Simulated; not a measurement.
# InF3 (R-3c):Se_F, thermodynamic levels from a 64-atom cell

Charge states of Se_F in InF3 (R-3c), set against the band edges. Model: a cell of 64 host atoms with 1 F taken out and 1 Se put in.

Calculated with an electronic-structure code; place-levels on PBEsol runs: charge-transition levels and formation energies with image-charge correction and potential alignment at the atomic sites.

This is a report of a sequence of runs, with most program output left out.

## Step 1: Starting point

The cell holds 64 atoms: 16 In, 47 F and 1 Se. Its edges and angles: a = 11.500 Å, b = 11.500 Å, c = 11.500 Å, α = 55.9°, β = 55.9°, γ = 55.9°. It derives from InF3 (space group R-3c). Nearest the centre at fractional (0.313, 0.437, 0.625): Se16 at 0.00 Å, In57 at 2.08 Å, In10 at 2.08 Å, F12 at 2.93 Å, F36 at 2.93 Å, F11 at 2.93 Å, F19 at 2.93 Å, F30 at 2.95 Å.

The host's dielectric constants go in as inputs: (2.34, 2.34, 2.39) for the electrons alone, (6.02, 6.02, 6.89) with the ions, from a response run on this crystal (DFPT, PBEsol) at that run's own cell.

The cell's shortest repeat is 10.8 Å.

## Step 2: The runs of each charge state

A transition level is the Fermi level at which two charge states cost the same, so each charge needs its own total energy, at its own relaxed structure.

Each atom starts 0.05 Å or so off its site in a random direction: a symmetric start keeps its symmetry, and would miss off-centre moves and Jahn–Teller distortions. Forces are taken at one point at (¼, ¼, ¼). The cell holds 1 electron more than the neutral one, with a uniform background that keeps it neutral on the whole.

The sampling was tested on the host first: at the k-points planned (1x1x1 shifted 0.25 0.25 0.25) its energy lies 0.001 eV an atom from the dense-mesh value, under the bound of 0.02 eV set for this test; that bounds the host's error, not the defect's.

One of the inputs; charge, spin and start change from state to state.

Input file qm1.relax/input.yaml:

```yaml
crystal:
  lattice:
    - [5.39353936, 3.1139614, 9.66800456]
    - [-5.39353936, 3.1139614, 9.66800456]
    - [0.0, -6.2279228, 9.66800456]
  atoms:
    - { symbol: In, position: [0.0, 0.0, 0.0] }
    - { symbol: In, position: [0.25, 0.25, 0.25] }
[... 7 atom lines left out ...]
    - { symbol: In, position: [0.25, 0.25, 0.75] }
    - { symbol: F, position: [0.43667034, 0.125, 0.81332966] }
    - { symbol: F, position: [0.125, 0.31332966, 0.93667034] }
[... 1 atom line left out ...]
    - { symbol: F, position: [0.375, 0.18667034, 0.56332966] }
    - { symbol: F, position: [0.06332966, 0.375, 0.68667034] }
    - { symbol: Se, position: [0.31332966, 0.43667034, 0.625] }
    - { symbol: In, position: [0.0, 0.5, 0.0] }
    - { symbol: In, position: [0.25, 0.75, 0.25] }
    - { symbol: F, position: [0.43667034, 0.625, 0.31332966] }
    - { symbol: F, position: [0.125, 0.81332966, 0.43667034] }
    - { symbol: F, position: [0.18667034, 0.56332966, 0.375] }
[... 3 atom lines left out ...]
    - { symbol: In, position: [0.0, 0.5, 0.5] }
    - { symbol: In, position: [0.25, 0.75, 0.75] }
[... 2 atom lines left out ...]
    - { symbol: F, position: [0.18667034, 0.56332966, 0.875] }
    - { symbol: F, position: [0.375, 0.68667034, 0.56332966] }
[... 5 atom lines left out ...]
    - { symbol: F, position: [0.625, 0.31332966, 0.43667034] }
[... 10 atom lines left out ...]
    - { symbol: F, position: [0.56332966, 0.375, 0.68667034] }
[... 5 atom lines left out ...]
    - { symbol: F, position: [0.68667034, 0.56332966, 0.375] }
[... 3 atom lines left out ...]
    - { symbol: In, position: [0.5, 0.5, 0.5] }
[... 1 atom line left out ...]
    - { symbol: F, position: [0.93667034, 0.625, 0.81332966] }
[... 4 atom lines left out ...]
    - { symbol: F, position: [0.81332966, 0.93667034, 0.625] }
  host:
    repeats: [2, 2, 2]
    atoms:
      - { symbol: In, position: [0.0, 0.0, 0.0] }
      - { symbol: In, position: [0.5, 0.5, 0.5] }
      # ... 6 more atoms of the perfect host
total_charge: -1
basis:
  ecutwfc: 420
  xc_grid: 2
hamiltonian:
  xc: pbesol
kpoints:
  mp_grid: { grid: [1, 1, 1], shift: [0.25, 0.25, 0.25] }
scf:
  occupations: { method: fixed }
  max_iter: 60
output:
  forces: true
  charged_corrections:
    epsilon: [2.34, 2.34, 2.39]
    static_epsilon: [6.02, 6.02, 6.89]
    defect_position: [0.31333, 0.43667, 0.625]
relax:
  f_tol: 0.02
  max_steps: 80
  random_displacement: { amplitude: 0.05, seed: 9400 }
checkpoint:
  write: "../qm1.relax.run"
  compress: false
  write_wavefunctions: true
  write_every: 100000
```

Launch:

```bash
$ dft run input.yaml --threads 4 --pin off --max-ram 7536MiB --backend cpu --events-out ev --progress --plain --runs-dir out
```

Defect states can disperse in a cell of this size, so the energy is taken again at a 2×2×2 shifted mesh, on the relaxed structure.

The run of this state that the levels use, under PBEsol:

Input file qm1.point/input.yaml:

```yaml
crystal:
  checkpoint: "../qm1.relax.run"
  host: checkpoint
total_charge: -1
basis:
  ecutwfc: 420
  xc_grid: 2
hamiltonian:
  xc: pbesol
kpoints:
  mp_grid: { grid: [2, 2, 2], shift: [0.5, 0.5, 0.5] }
scf:
  occupations: { method: fermi_dirac, width: 0.01 }
  max_iter: 60
output:
  forces: true
  eigenvalues: true
  charged_corrections:
    epsilon: [2.34, 2.34, 2.39]
    static_epsilon: [6.02, 6.02, 6.89]
    defect_position: [0.31333, 0.43667, 0.625]
  eigenstates: { localisation: true }
  populations: true
  band_densities: [{ bands: [v1, v1] }, { bands: [c1, c1] }]
  write_density: true
  write_potential: true
  volumetric_format: npy
checkpoint:
  read: "../qm1.relax.run"
  write: "../qm1.point.run"
  compress: false
  write_wavefunctions: false
  write_every: 100000
```

Relaxations under PBEsol at one point at (¼, ¼, ¼); times on 4 threads of Arm Neoverse V1, shared host:

```tsv
charge	moment (μB)	occupations	outcome	steps	largest displacement against the far atoms (Å)	time
−1	0	fixed	converged	8	0.92	2.2 min
0	1	fixed	converged	8	0.87	4.4 min
```

Single points under PBEsol at a 2×2×2 shifted mesh; times on 4 threads of Arm Neoverse V1, shared host:

```tsv
charge	moment (μB)	occupations	outcome	time
−1	0	fermi-dirac	converged	2.5 min
0	1	fermi-dirac	converged	4 min
```

Distances (Å) from Se16 to the nearest atoms after relaxation with PBEsol:

```tsv
charge	moment (μB)	1.	2.	3.	4.	5.	6.
−1	0	In 2.49	In 2.49	F 2.92	F 2.92	F 3.13	F 3.13
0	1	In 2.56	In 2.56	F 2.83	F 2.83	F 2.93	F 2.93
```

## Step 3: Placing the levels, PBEsol

A charged cell interacts with its images and the background, and its potential has another zero than the host's. place-levels removes the first by a point-charge model, screened by the static dielectric constant since the ions have relaxed around the charge, and the second by comparing potentials at atoms far from the defect.

The host is a run of the defect-free crystal in the same cutoffs, grids and k-points, so that basis and sampling errors cancel in part in the differences. The host is run in a cell of 8 atoms on a matching mesh. Its band edges are searched through the zone by a band path, so the gap is smaller than, or equal to, that on the mesh. Chemical potentials are energies per atom of F (F2 molecule) and Se (trigonal (grey) selenium), run with the same functional and cutoff.

Input file levels.point.yaml:

```yaml
host:
  run: host.point.run
states: [qm1.point.run, q0_M1.point.run]
geometry_from:
  qm1.point.run: qm1.relax.run
  q0_M1.point.run: q0_M1.relax.run
  host.point.run: host.relax.run
chemical_potentials:
  F:
    energy: -797.642924
    dataset: <sha256 of the dataset>
  Se:
    energy: -5424.207155
    dataset: <sha256 of the dataset>
epsilon: [2.34, 2.34, 2.39]
static_epsilon: [6.02, 6.02, 6.89]
vertical:
  - { from: qm1.point.run, to: qm1.point_neutral.run }
```

Launch:

```bash
$ dft place-levels levels.point.yaml -- --threads 4 --pin off --max-ram 7536MiB
```

Run time: 0.22 s. Hardware: 4 threads of Arm Neoverse V1, shared host.

Under PBEsol the gap is 4.17 eV, (0/−1) 3.44 eV.

Levels between the charges placed, in eV above the valence top:

```tsv
	gap (eV)	(0/−1)
PBEsol	4.17	3.44
```

Corrections by state:

```tsv
charge	moment (μB)	image terms and alignment (eV)	band filling (eV)	ε used	over the lowest of its charge, as the program ranks them, band filling apart (eV)
0	1.0	0.000	-	-	0.000
−1	0.0	-0.015	-	principal values (6.02, 6.02, 6.89)	0.000
```

The charged structures listed were also run neutral, and place-levels reads from each pair, by the potential or the spins, how wide the charge is by which they differ; that can be the carrier of either run.

```tsv
charge	rms radius (Å)	spread where it is widest against the cell (Å)	wide from (Å)	reading
−1	1.9	1.34	1.54	narrow
```

The neutral runs of these pairs need not share the spin of the lowest neutral state, and very wide values only mean spread over the cell.

From the program's caveats on the states, each cut to its opening words:

- charge 0 (1 μB): its displacements don't fall off away from the defect: farther atoms stand 0.049 Å off the host's places
- charge −1: its displacements don't fall off away from the defect: farther atoms stand 0.062 Å off the host's places

Chemical potentials of the elements' reference phases, run alike. Formation energies (elemental references), with the Fermi level at the valence top and at the conduction bottom (gap 4.17 eV):

```tsv
charge	at valence top (eV)	at conduction bottom (eV)	correction included (eV)
0	4.60	4.60	0.00
−1	8.04	3.87	-0.01
```

```tsv
Fermi level (eV)	lowest formation energy (eV)
0.00	4.60
0.38	4.60
0.76	4.60
1.14	4.60
1.52	4.60
1.90	4.60
2.28	4.60
2.66	4.60
3.04	4.60
3.42	4.60
3.79	4.25
4.17	3.87
```

## Step 4: The same at the relaxations' own k-points

The relaxations' own energies give the levels at their sampling, for comparison.

Input file levels.relax_mesh.yaml:

```yaml
host:
  run: host.relax.run
states: [qm1.relax.run, q0_M1.relax.run]
chemical_potentials:
  F:
    energy: -797.642924
    dataset: <sha256 of the dataset>
  Se:
    energy: -5424.207155
    dataset: <sha256 of the dataset>
```

Launch:

```bash
$ dft place-levels levels.relax_mesh.yaml -- --threads 4 --pin off --max-ram 7536MiB
```

Wall time 0.09 s (4 threads).

Levels between neighbouring charges, in eV above the valence top:

```tsv
	gap (eV)	(0/−1)
one point at (¼, ¼, ¼)	4.17	3.45
a 2×2×2 shifted mesh	4.17	3.44
```

Going from one point at (¼, ¼, ¼) to a 2×2×2 shifted mesh moves the levels that carry no band-filling term by up to 0.01 eV and formation energies against the elements by up to 0.02 eV.

## Step 5: Placing the levels, r2SCAN

r2SCAN on the same structure is run to see how far the result rests on the functional, though not on the errors that semilocal functionals share; the sampling changes too, to one point at (¼, ¼, ¼), so differences hold both changes.

Input file qm1.r2scan/input.yaml:

```yaml
crystal:
  checkpoint: "../qm1.relax.run"
  host: checkpoint
total_charge: -1
basis:
  ecutwfc: 500
  xc_grid: 2
hamiltonian:
  xc: r2scan
kpoints:
  mp_grid: { grid: [1, 1, 1], shift: [0.25, 0.25, 0.25] }
scf:
  occupations: { method: fermi_dirac, width: 0.01 }
  max_iter: 60
output:
  forces: true
  eigenvalues: true
  charged_corrections:
    epsilon: [2.34, 2.34, 2.39]
    static_epsilon: [6.02, 6.02, 6.89]
    defect_position: [0.31333, 0.43667, 0.625]
checkpoint:
  write: "../qm1.r2scan.run"
  compress: false
  write_wavefunctions: false
  write_every: 100000
```

It took 45 s on 4 threads; peak memory 2.8 GiB; 2.8 min of CPU time.

Input file levels.r2scan.yaml:

```yaml
host:
  run: host.r2scan.run
states: [qm1.r2scan.run, q0_M1.r2scan.run]
geometry_from:
  qm1.r2scan.run: qm1.relax.run
  q0_M1.r2scan.run: q0_M1.relax.run
  host.r2scan.run: host.relax.run
chemical_potentials:
  F:
    energy: -806.855705
    dataset: <sha256 of the dataset>
  Se:
    energy: -5478.126621
    dataset: <sha256 of the dataset>
```

Launch:

```bash
$ dft place-levels levels.r2scan.yaml -- --threads 4 --pin off --max-ram 7536MiB
```

It took 0.15 s on 4 threads.

Under r2SCAN the gap is 5.10 eV, (0/−1) 3.98 eV.

## Step 6: The ladder

Levels between neighbouring charges, in eV above each run's own valence top:

```tsv
	gap (eV)	(0/−1)	CPU time a state at this stage (restarts are quicker than cold starts)
PBEsol, 2×2×2 shifted mesh	4.17	3.44	12 min
r2SCAN on PBEsol structures, (¼, ¼, ¼)	5.10	3.98	5.6 min
```

## Step 7: Outcome

```json
{
  "gap of the host": "4.17 eV (PBEsol)",
  "level (0/minus 1)": "3.44 eV above the valence top",
  "lowest of the charges placed, just above the valence top (0.02 eV)": "0",
  "lowest of the charges placed, just below the conduction bottom (0.02 eV)": "−1",
  "lowest formation energy at mid-gap of the charges run, elemental references": "4.60 eV"
}
```

Of the charges placed (−1 and 0), the lowest changes at 3.44 eV (0/−1) above the valence top, in a gap of 4.17 eV. Charges above 0 and below −1 were not placed, so these runs say nothing of levels that involve them. States placed: 0 at 1 μB; −1 at 0 μB. Other spin states or structures, where not listed, weren't placed. At charge −1 and 0 the atom put in ends up to 0.9 Å from its starting place, so the name tells the start alone and the levels can join different sites. Se is taken at its element; compounds, which aren't counted here, bound the chemical potentials and would shift these formation energies. Going from one point at (¼, ¼, ¼) to a 2×2×2 shifted mesh moves the levels that carry no band-filling term by up to 0.01 eV and formation energies against the elements by up to 0.02 eV. Limits: PBEsol makes the gap too small and tends to spread out bound carriers; where a gas molecule sets a chemical potential or the host's formation energy, its binding is uncorrected; spin–orbit coupling, which can matter with heavy atoms, is left out.

[Logs are printed without paths, hosts, clocks, repeated set-up lines and the standing remarks that a program may print on its own settings, such as how far it seeks lower states.]

[Hosts, paths, dates, database ids (printed as entryN), source tags and the programs' standing remarks are cut or masked in the printed files.]

[Where a table of states has a column of steps, it counts the stored structures, which are thinned; the runs took as many ionic steps or more.]

[A defect's name tells the site on which it was built; relaxed atoms can leave that site.]

[For some hosts the program warned that the k-mesh of the response run may be too coarse for force constants and the static dielectric constant; such warnings are not shown here.]
